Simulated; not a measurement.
**ZnS (F-43m): modes against biaxial strain in the (111) plane**

Aim: how do the optical modes of ZnS (F-43m) shift and split under this strain?

Calculated with an electronic-structure code; DFT PBE, scalar-relativistic, plane waves, PAW; PAW set soft_1.

The database entry behind the starting cell differs from later determinations by our own check (about 0.1 % short), so it need not match the best structure at ambient conditions.

## (1) Starting point

Symmetry: F-43m, No. 216, cubic system. Conventional cell: a = 5.404 Å, b = 5.404 Å, c = 5.404 Å, α = 90.00°, β = 90.00°, γ = 90.00°. Nearest to S lie 4 Zn at 2.34 Å. Zn has 4 S at 2.34 Å nearest. Farther neighbours and most contacts between anions are not listed.

## (2) Bringing the structure to rest

The cell and atoms are relaxed, since residual forces and stress would shift the frequencies.

File input.yaml:

```yaml
crystal:
  lattice:
    - [0.0, 2.702, 2.702]
    - [2.702, 0.0, 2.702]
    - [2.702, 2.702, 0.0]
  atoms:
    - { symbol: S, position: [0.0, 0.0, 0.0] }
    - { symbol: Zn, position: [0.75, 0.75, 0.75] }
kpoints:
  mp_grid: { grid: [10, 10, 10] }
hamiltonian:
  xc: pbe
  pseudopotentials: { kind: paw, paw: { folder: soft_1 } }
scf:
  occupations: { method: gaussian, width: 0.02 }
output:
  forces: true
  stress: true
  eigenvalues: true
  write_density: true
  write_potential: true
  elf: true
  volumetric_format: npy
relax:
  adjacent_minimum: "off"
  f_tol: 0.005
  max_steps: 80
  cell: { stress_tol: 0.05 }
```

Run with:

```
dft run input.yaml --threads 4 --pin off --max-ram 10240MiB --backend cpu --events-out ev --progress --plain --runs-dir out
```

Numbers of over 12 decimals in the logs are rounded to 6 here.

The log of the run:

```text
Engine: dft, aarch64-unknown-linux-gnu
Pseudopotentials: kind: paw
Pseudopotential: S, paw, valence charge 6, recommended cutoff 420 eV (normal), soft_1/S.paw
Pseudopotential: Zn, paw, valence charge 12, recommended cutoff 420 eV (normal), soft_1/Zn.paw
Functional definition: PBE
  parameter kappa = 0.804
  parameter beta = 0.066725
  exchange = pbe_x(kappa = kappa, mu = beta*pi^2/3)
  correlation = pbe_c(beta = beta)
Crystal: 2 atoms, lattice volume = 39.454 Å³
Basis set: ecut = 420 eV, 749 PW (Γ), exchange–correlation on 54×54×54 points (8 copies of the dense FFT grid, shifted against one another)
Bands: 13, of which v1, the nominal top of the filled ones, is band 9 counted from 1 (8 counted from 0)
Symmetry: 24 space group operations
Space group: F-43m (ITA 216), of the structure as read, at distance tolerance 3.4e-5 Å
k-points: 47 of 1000 (time reversal used)
Non-local potential: S, projectors of the file, l = 0: 2, l = 1: 2, l = 2: 1
Non-local potential: Zn, projectors of the file, l = 0: 2, l = 1: 2, l = 2: 3, l = 3: 1
PAW form: soft (Blöchl's): semilocal exchange-correlation on the pseudo side does not see the compensation charge
PAW one-centre angular grid: S, 110 points (default); XC on 64 Gauss nodes
PAW one-centre angular grid: Zn, 590 points (default); XC on 64 Gauss nodes
Initial density: superposition of atomic densities (chi_scale 0.1, normalization cell, long waves kept (reshape's long-wave potential 0.00 eV rms))
Initial wavefunctions: pseudopotential atomic-orbital guess
Functional: x = pbe(κ = 0.804, μ = 0.219515), c = pbe(β = 0.066725)
SCF iter   1: F=—  HF=-4222.825618 eV  |F-HF|=—  |Δ(HF+E_count)|=         —  Δρ=4.13e-2  dr2=4.11e-1  ethr=3.10e-3  ⟨swp⟩=6.6  Hψ=4502  notcnv=0
preconditioner: auto → none  [insulator: Δε(μ)=2.308 eV  Ē_g=12.551 eV  σ=0.020 eV  W_gap=1.00  n_scr=14 (ndim 8)  ℏωp=25.1 eV  f_vac=0.000  D(μ)=0.00/eV (n_scr^D=0)  ε∞_Penn≈5.0]
SCF iter   2: F=—  HF=-4222.742907 eV  |F-HF|=—  |Δ(HF+E_count)|=   8.27e-2  Δρ=1.44e-2  dr2=4.56e-2  ethr=2.28e-3  ⟨swp⟩=2.0  Hψ=1550  notcnv=0
SCF iter   3: F=—  HF=-4222.735352 eV  |F-HF|=—  |Δ(HF+E_count)|=   7.56e-3  Δρ=1.05e-2  dr2=2.12e-2  ethr=2.53e-4  ⟨swp⟩=2.0  Hψ=1177  notcnv=0
SCF iter   4: F=—  HF=-4222.731844 eV  |F-HF|=—  |Δ(HF+E_count)|=   3.51e-3  Δρ=2.45e-3  dr2=1.69e-3  ethr=1.18e-4  ⟨swp⟩=2.0  Hψ=1551  notcnv=0
SCF iter   5: F=—  HF=-4222.731794 eV  |F-HF|=—  |Δ(HF+E_count)|=   4.96e-5  Δρ=6.35e-4  dr2=9.03e-5  ethr=9.39e-6  ⟨swp⟩=2.3  Hψ=1119  notcnv=0
SCF iter   6: F=—  HF=-4222.731832 eV  |F-HF|=—  |Δ(HF+E_count)|=   3.76e-5  Δρ=9.53e-5  dr2=1.61e-6  ethr=5.01e-7  ⟨swp⟩=2.7  Hψ=1063  notcnv=0
SCF iter   7: F=-4222.731832 eV  HF=-4222.731832 eV  |F-HF|=2.85e-8  |Δ(HF+E_count)|=   3.08e-7  Δρ=1.07e-5  dr2=2.98e-8  ethr=5.56e-10  ⟨swp⟩=8.9  Hψ=5369  notcnv=0
SCF 1 converged in 7 iterations: F = -4222.731832 eV  dr2 = 2.98e-8
  greatest PAW one-centre occupation: 0.983 electrons in one spin orbital (limit 2), on the Zn atom at site 1 (counted from 0), in its partial waves of l = 2
relax step   1: F+E_penalty+E_count = -4222.73183232 eV  Δ(F+E_penalty+E_count) = +0.000e0 eV  max|allowed force component| = 1.850e-16 eV/Å  Δτ_max = 0.0000 Å  P = +1.602 GPa  Ω = 39.454 Å³  (7 SCF iters, dr2 threshold 1.00e-7 eV, accepted)
Crystal: 2 atoms, lattice volume = 39.945 Å³
Initial density: handed on by an earlier stage of this run
Initial wavefunctions: those handed on with the density
iter 1 solved again at ethr=9.39e-7 eV; its pass at ethr=3.10e-3 eV (dr2=1.69e-4 eV) is discarded
SCF iter   1: F=—  HF=-4222.735092 eV  |F-HF|=—  |Δ(HF+E_count)|=         —  Δρ=4.80e-4  dr2=1.02e-4  ethr=9.39e-7  ⟨swp⟩=3.4  Hψ=5120  notcnv=0
preconditioner: auto → none  [insulator: Δε(μ)=2.052 eV  Ē_g=12.142 eV  σ=0.020 eV  W_gap=1.00  n_scr=14 (ndim 8)  ℏωp=24.9 eV  f_vac=0.027  D(μ)=0.00/eV (n_scr^D=0)  ε∞_Penn≈5.2]
SCF iter   2: F=—  HF=-4222.735077 eV  |F-HF|=—  |Δ(HF+E_count)|=   1.56e-5  Δρ=2.03e-4  dr2=1.83e-5  ethr=5.65e-7  ⟨swp⟩=2.8  Hψ=1009  notcnv=0
SCF iter   3: F=—  HF=-4222.735077 eV  |F-HF|=—  |Δ(HF+E_count)|=   3.79e-7  Δρ=1.57e-4  dr2=5.25e-6  ethr=1.01e-7  ⟨swp⟩=2.0  Hψ=986  notcnv=0
SCF iter   4: F=-4222.735077 eV  HF=-4222.735077 eV  |F-HF|=3.34e-8  |Δ(HF+E_count)|=   4.58e-7  Δρ=2.48e-5  dr2=1.93e-7  ethr=1.11e-9  ⟨swp⟩=8.5  Hψ=4762  notcnv=0
SCF 2 converged in 4 iterations: F = -4222.735077 eV  dr2 = 1.93e-7
relax step   2: F+E_penalty+E_count = -4222.73507662 eV  Δ(F+E_penalty+E_count) = -3.244e-3 eV  max|allowed force component| = 6.014e-17 eV/Å  Δτ_max = 0.0000 Å  P = +0.679 GPa  Ω = 39.945 Å³  energy of the carried Pulay correction = -2.358e-4 eV  (4 SCF iters, dr2 threshold 2.00e-7 eV, accepted)
Crystal: 2 atoms, lattice volume = 40.314 Å³
iter 1 solved again at ethr=5.32e-7 eV; its pass at ethr=3.10e-3 eV (dr2=9.57e-5 eV) is discarded
SCF iter   1: F=—  HF=-4222.735716 eV  |F-HF|=—  |Δ(HF+E_count)|=         —  Δρ=3.48e-4  dr2=5.82e-5  ethr=5.32e-7  ⟨swp⟩=3.3  Hψ=5070  notcnv=0
preconditioner: auto → none  [insulator: Δε(μ)=2.012 eV  Ē_g=12.098 eV  σ=0.020 eV  W_gap=1.00  n_scr=14 (ndim 8)  ℏωp=24.8 eV  f_vac=0.028  D(μ)=0.00/eV (n_scr^D=0)  ε∞_Penn≈5.2]
SCF iter   2: F=—  HF=-4222.735708 eV  |F-HF|=—  |Δ(HF+E_count)|=   7.54e-6  Δρ=1.45e-4  dr2=9.40e-6  ethr=3.24e-7  ⟨swp⟩=2.8  Hψ=992  notcnv=0
SCF iter   3: F=—  HF=-4222.735710 eV  |F-HF|=—  |Δ(HF+E_count)|=   1.60e-6  Δρ=1.18e-4  dr2=3.20e-6  ethr=5.22e-8  ⟨swp⟩=2.0  Hψ=987  notcnv=0
SCF iter   4: F=-4222.735710 eV  HF=-4222.735710 eV  |F-HF|=5.82e-8  |Δ(HF+E_count)|=   4.08e-7  Δρ=2.20e-5  dr2=1.37e-7  ethr=1.11e-9  ⟨swp⟩=7.5  Hψ=4389  notcnv=0
SCF 3 converged in 4 iterations: F = -4222.735710 eV  dr2 = 1.37e-7
  greatest PAW one-centre occupation: 0.984 electrons in one spin orbital (limit 2), on the Zn atom at site 1 (counted from 0), in its partial waves of l = 2
relax step   3: F+E_penalty+E_count = -4222.73570950 eV  Δ(F+E_penalty+E_count) = -6.329e-4 eV  max|allowed force component| = 6.939e-17 eV/Å  Δτ_max = 0.0000 Å  P = +0.026 GPa  Ω = 40.314 Å³  energy of the carried Pulay correction = -4.098e-4 eV  (4 SCF iters, dr2 threshold 2.00e-7 eV, accepted)
Initial wavefunctions: pseudopotential atomic-orbital guess (no wavefunctions were taken with the density)
iter 1 solved again at ethr=2.92e-7 eV; its pass at ethr=3.10e-3 eV (dr2=5.25e-5 eV) is discarded
SCF iter   1: F=—  HF=-4222.735793 eV  |F-HF|=—  |Δ(HF+E_count)|=         —  Δρ=1.71e-4  dr2=5.55e-7  ethr=2.92e-7  ⟨swp⟩=3.2  Hψ=6361  notcnv=0
preconditioner: auto → none  [insulator: Δε(μ)=2.013 eV  Ē_g=12.097 eV  σ=0.020 eV  W_gap=1.00  n_scr=14 (ndim 8)  ℏωp=24.8 eV  f_vac=0.027  D(μ)=0.00/eV (n_scr^D=0)  ε∞_Penn≈5.2]
SCF iter   2: F=—  HF=-4222.736038 eV  |F-HF|=—  |Δ(HF+E_count)|=   2.45e-4  Δρ=1.23e-4  dr2=1.59e-6  ethr=3.08e-9  ⟨swp⟩=2.1  Hψ=1043  notcnv=0
SCF iter   3: F=—  HF=-4222.736107 eV  |F-HF|=—  |Δ(HF+E_count)|=   6.96e-5  Δρ=4.04e-5  dr2=2.52e-7  ethr=3.08e-9  ⟨swp⟩=2.0  Hψ=992  notcnv=0
SCF iter   4: F=—  HF=-4222.736118 eV  |F-HF|=—  |Δ(HF+E_count)|=   1.08e-5  Δρ=4.91e-6  dr2=2.75e-9  ethr=1.40e-9  ⟨swp⟩=2.0  Hψ=987  notcnv=0
SCF iter   5: F=—  HF=-4222.736118 eV  |F-HF|=—  |Δ(HF+E_count)|=   1.37e-7  Δρ=6.56e-7  dr2=8.64e-11  ethr=1.53e-11  ⟨swp⟩=2.3  Hψ=1007  notcnv=0
SCF iter   6: F=-4222.736118 eV  HF=-4222.736118 eV  |F-HF|=7.64e-11  |Δ(HF+E_count)|=   1.58e-9  Δρ=1.38e-7  dr2=5.80e-12  ethr=1.00e-12  ⟨swp⟩=6.7  Hψ=2958  notcnv=0
SCF 4 converged in 6 iterations: F = -4222.736118 eV  dr2 = 5.80e-12
relax step   4: F+E_penalty+E_count = -4222.73611822 eV  Δ(F+E_penalty+E_count) = -4.087e-4 eV  max|allowed force component| = 8.789e-17 eV/Å  Δτ_max = 0.0000 Å  P = +0.026 GPa  Ω = 40.314 Å³  stress off target by 2.62e-2 GPa  SCF on the basis re-selected at this cell (its energy is not comparable with the rows above)  (6 SCF iters)
basis re-selected at this cell: Δ(F+E_penalty+E_count) = -4.087e-4 eV, ΔP = +0.000 GPa vs the last step (what re-selecting the basis moved, of the pressure what is left beyond the Pulay correction that the steps carried, after the strain that the cell walked since its last selection, with what the two solves' SCF thresholds leave and, on support functions, any second-order correction that the steps lacked; it is no m [...]
SCF converged after 6 iterations
Free energy (F): -4222.736118 eV
Harris-Foulkes:  -4222.736118 eV  (|F-HF|=7.64e-11)
Internal energy: -4222.736118 eV  (E = F + TS)
E sigma→0 (E₀):  -4222.736118 eV
Fermi energy:    6.500686 eV
--- Per-component energies (eV) ---
  E_band       = 1.082225
  E_kinetic    = 252.608117
  E_local      = -2281.413986  (includes V_loc(G=0)·N_el)
  E_nonlocal   = 854.871138
  E_hartree    = 869.247165
  E_xc         = -167.104261
  E_vxc        = -133.394453  (∫ρ·V_xc dr)
  E_paw        = -2506.541184  (= ΣΔE_a)
  E_vpaw       = -430.082672  (= ΣTr[D̂ρ^β])
  E_aug_tail   = -0.000270  (compensation charges beyond the density's cutoff)
  E_ewald      = -1244.402838
  E_smearing   = -0.000000  (= −TS)
  E_closure    = 0.000000  (closes the sum)
  Σ components = -4222.736118   (vs F -4222.736118, Δ=0.00e0)
--- Forces (eV/Å), atoms counted from 1 ---
  atom   1  S     -0.00000000     0.00000000     0.00000000
  atom   2  Zn     0.00000000    -0.00000000    -0.00000000
  max |Σ_I F_I| component: 3.70e-17 eV/Å
--- Stress (GPa, compression-positive) ---
        0.026165      -0.000000      -0.000000
       -0.000000       0.026165       0.000000
       -0.000000       0.000000       0.026165
  P = ⅓ Tr σ = 0.0262 GPa (0.262 kbar)
--- Band table (eV; the first three rows and the last of 47) ---
  k-point 0: bands = [... 5 lower, -0.2870, 5.4943, 5.4943, 5.4943, 7.5069, 11.8780, 11.8780, 11.8780]
  k-point 1: bands = [... 5 lower, -0.2883, 4.7120, 5.4007, 5.4007, 8.1198, 11.7806, 12.0427, 12.0427]
  k-point 2: bands = [... 5 lower, -0.2882, 3.3822, 5.1731, 5.1731, 8.7842, 11.9798, 12.3731, 12.3731]
  k-point 46: bands = [... 5 lower, 0.0759, 1.0075, 2.8931, 2.9075, 10.8052, 11.1361, 13.7836, 14.0189]
--- Relaxed structure (3 steps of the walk, 3 accepted, 1 SCFs on fresh bases) ---
  F+E_penalty+E_count = -4222.73611822 eV   max|allowed force component| = 8.789e-17 eV/Å   (the final SCF, on the basis selected at the relaxed cell)
  cell:  # Å, volume = 40.3135 Å³
    - [0, 2.721491, 2.721491]
    - [2.721491, 0, 2.721491]
    - [2.721491, 2.721491, 0]
  atoms:
    - { symbol: S, position: [0, 0, 0] }
    - { symbol: Zn, position: [0.75, 0.75, 0.75] }
```

Wall time 3.9 s (4 threads of Arm Neoverse V1, shared host); peak memory 0.34 GiB; 14 s of CPU time.

The steps of the relaxation:

```
step  energy less that of the first step (eV)  largest force component (eV/Å)  pressure (GPa)  volume (Å³)
   1                                   0.0000                          0.0000            1.60        39.45
   2                                  -0.0032                          0.0000            0.68        39.94
   3                                  -0.0039                          0.0000            0.03        40.31
  4*                                  -0.0043                          0.0000            0.03        40.31
```

Relaxation steps marked * repeat the geometry before them on a plane-wave basis chosen anew for their cell, so energy and pressure can jump there.

Forces are held to the 24 operations that the run works with; a distortion that breaks them can't arise in this run.

```csv
"conventional cell, symmetrised",before,after,change
a (Å),5.404,5.443,+0.7 %
b (Å),5.404,5.443,+0.7 %
c (Å),5.404,5.443,+0.7 %
volume (Å³/atom),19.73,20.16,+2.2 %
```

Final coordinates:

```
S Zn
1.0
     0.00000    2.72149    2.72149
     2.72149    0.00000    2.72149
     2.72149    2.72149    0.00000
S Zn
1 1
Direct
  0.00000 0.00000 0.00000
  0.75000 0.75000 0.75000
```

This step gave:

```
pressure          : 0.02617 GPa
gap on the k-mesh : 2.013 eV
volume per atom   : 20.16 Å³
```

Electrostatic potential energy in the ac plane of a cell with a along [110], b along [-110] and c along [001] of the cube at fractional y = 0.000, with atoms of S and Zn within 0.2 Å of it. With pseudopotentials it is smooth inside the atoms' cores, unlike the true potential.

Values in eV, 8 rows by 16 columns, each cell a mean:
```
-30 -15   6  10  10   8  -5 -29 -30 -15   6  10  10   8  -5 -29
  3   7  10  11  11  10   8   4   3   7  10  11  11  10   8   4
 10  10  10  11  11  11  10  10  10  10  10  11  11  11  10  10
 10  10  10   9   9  10  10  10  10  10  10   9   9  10  10  10
 10   9   6  -4  -6   3   8  10  10   9   6  -4  -6   3   8  10
  9   7 -12 -46 -50 -26   4   9   9   7 -12 -46 -50 -26   4   9
 -4   3  -8 -38 -43 -19   3  -2  -4   3  -8 -38 -43 -19   3  -2
-31 -20   3   3   1   5  -9 -32 -31 -20   3   3   1   5  -9 -32
```
Columns run along a (7.7 Å; values clipped at the 3rd and 97th percentile), rows up along c (5.4 Å), edges of the conventional cell, whose origin can differ from the input's. Atoms in or near the plane, at fractional coordinates: S at (0.50, 0.00), S at (0.00, 0.00), Zn at (0.75, 0.25), Zn at (0.25, 0.25).

Valence density in the ac plane of a cell with a along [110], b along [-110] and c along [001] of the cube at fractional y = 0.000, with atoms of S and Zn within 0.2 Å of it. It is the smooth field of the valence electrons, not physical close to the nuclei.

Ten steps, logarithmic in the rise over the least value, from '_' (0 e/Å³) to '@' (33 e/Å³), each cell a mean:
```
::::::..______..::::::::::..________..::::
::::..__________..::::::::..________..::::
....______________........____________....
__________________________________________
__________________________________________
__________________________________________
__________________________________________
__________..__________________....________
______..::--::..____________..----..______
______::**%%**::__________..==%%##==..____
......--##@@##--............++@@@@++......
::::..::==**==::..::::::....--****--....::
----::....::....::------::::..::::..::::--
..--::..______..::--..::--::..____..::--::
```
Columns run along a (7.7 Å), rows up along c (5.4 Å), edges of the conventional cell, whose origin can differ from the input's. Atoms in or near the plane, at fractional coordinates: S at (0.50, 0.00), S at (0.00, 0.00), Zn at (0.75, 0.25), Zn at (0.25, 0.25).

ELF in the ac plane of a cell with a along [110], b along [-110] and c along [001] of the cube at fractional y = 0.000, with atoms of S and Zn within 0.2 Å of it. It is the smooth field of the valence electrons, not physical close to the nuclei.

Ten even steps from '_' (0.00) to '@' (0.86), each cell a mean:
```
::**@@##::..::##@@**::==%%%%==....++%%%%--
%%@@%%++..__..++%%@@%%%%%%##--____--##%%%%
%%##++::______::++%%%%%%##==..____..==##%%
++==::__________::==++==--..________..--==
..__________________....________________..
__________________________________________
________......______________........______
____............__________............____
____..............______................__
::::....______....::::::::..______....::::
**++::..______..::++##**==..________::==**
@@@@++::______::**@@@@@@%%--..____..--%%@@
**@@@@==......==@@@@**##@@##::....::##@@##
..**@@##::..--##@@**__::@@@@==..::++@@%%::
```
Columns run along a (7.7 Å), rows up along c (5.4 Å), edges of the conventional cell, whose origin can differ from the input's. Atoms in or near the plane, at fractional coordinates: S at (0.50, 0.00), S at (0.00, 0.00), Zn at (0.75, 0.25), Zn at (0.25, 0.25).

In this step the volume went from 19.73 to 20.16 Å³/atom.

## (3) Tight relaxation

Phonons need small forces and stress, so the relaxation is finished with tight tolerances on 12×12×12 k points.

File input.yaml:

```yaml
crystal:
  lattice:
    - [0.0, 2.7214907807, 2.7214907807]
    - [2.7214907807, 0.0, 2.7214907807]
    - [2.7214907807, 2.7214907807, 0.0]
  atoms:
    - { symbol: S, position: [0.0, 0.0, 0.0] }
    - { symbol: Zn, position: [0.75, 0.75, 0.75] }
kpoints:
  mp_grid: { grid: [12, 12, 12] }
hamiltonian:
  xc: pbe
  pseudopotentials: { kind: paw, paw: { folder: soft_1 } }
scf:
  occupations: { method: fixed }
output:
  forces: true
  stress: true
  eigenvalues: true
relax:
  adjacent_minimum: "off"
  f_tol: 0.001
  max_steps: 60
  cell: { stress_tol: 0.01 }
```

The log of the run:

```text
[...]
Crystal: 2 atoms, lattice volume = 40.314 Å³
Basis set: ecut = 420 eV, 749 PW (Γ), exchange–correlation on 54×54×54 points (8 copies of the dense FFT grid, shifted against one another)
Bands: 13, of which v1, the nominal top of the filled ones, is band 9 counted from 1 (8 counted from 0)
Symmetry: 24 space group operations
[...]
k-points: 72 of 1728 (time reversal used)
[...]
k-point 71: bands = [... 5 lower, 0.0878, 1.0030, 2.8453, 2.8605, 11.1864, 11.4080, 13.2933, 13.6945]
--- Relaxed structure (3 steps of the walk, 3 accepted, 1 SCFs on fresh bases) ---
[...]
cell:  # Å, volume = 40.3286 Å³
    - [0, 2.721831, 2.721831]
    - [2.721831, 0, 2.721831]
    - [2.721831, 2.721831, 0]
  atoms:
    - { symbol: S, position: [0, 0, 0] }
    - { symbol: Zn, position: [0.75, 0.75, 0.75] }
[key lines of the parts left out:]
SCF converged after 6 iterations
Free energy (F): -4222.736156 eV
Fermi energy:    5.489459 eV
P = ⅓ Tr σ = 0.0001 GPa (0.001 kbar)
```

It took 5.2 s on 4 threads; peak memory 0.37 GiB.

Little changed from the start: no atom moved by 0.005 Å and no cell edge by 0.1 %.

This step gave:

- pressure: 6.32e-5 GPa
- gap on the k-mesh: 2.011 eV

The forces vanish by symmetry and the pressure is 0.000 GPa, within the tolerances set. The cell now holds 20.16 Å³/atom.

(Continued in part 2 of 3.)

[Logs are printed without paths, hosts, clocks, repeated set-up lines and the standing remarks that a program may print on its own settings, such as how far it seeks lower states.]

[Hosts, paths, dates, database ids (printed as entryN), source tags and the programs' standing remarks are cut or masked in the printed files.]
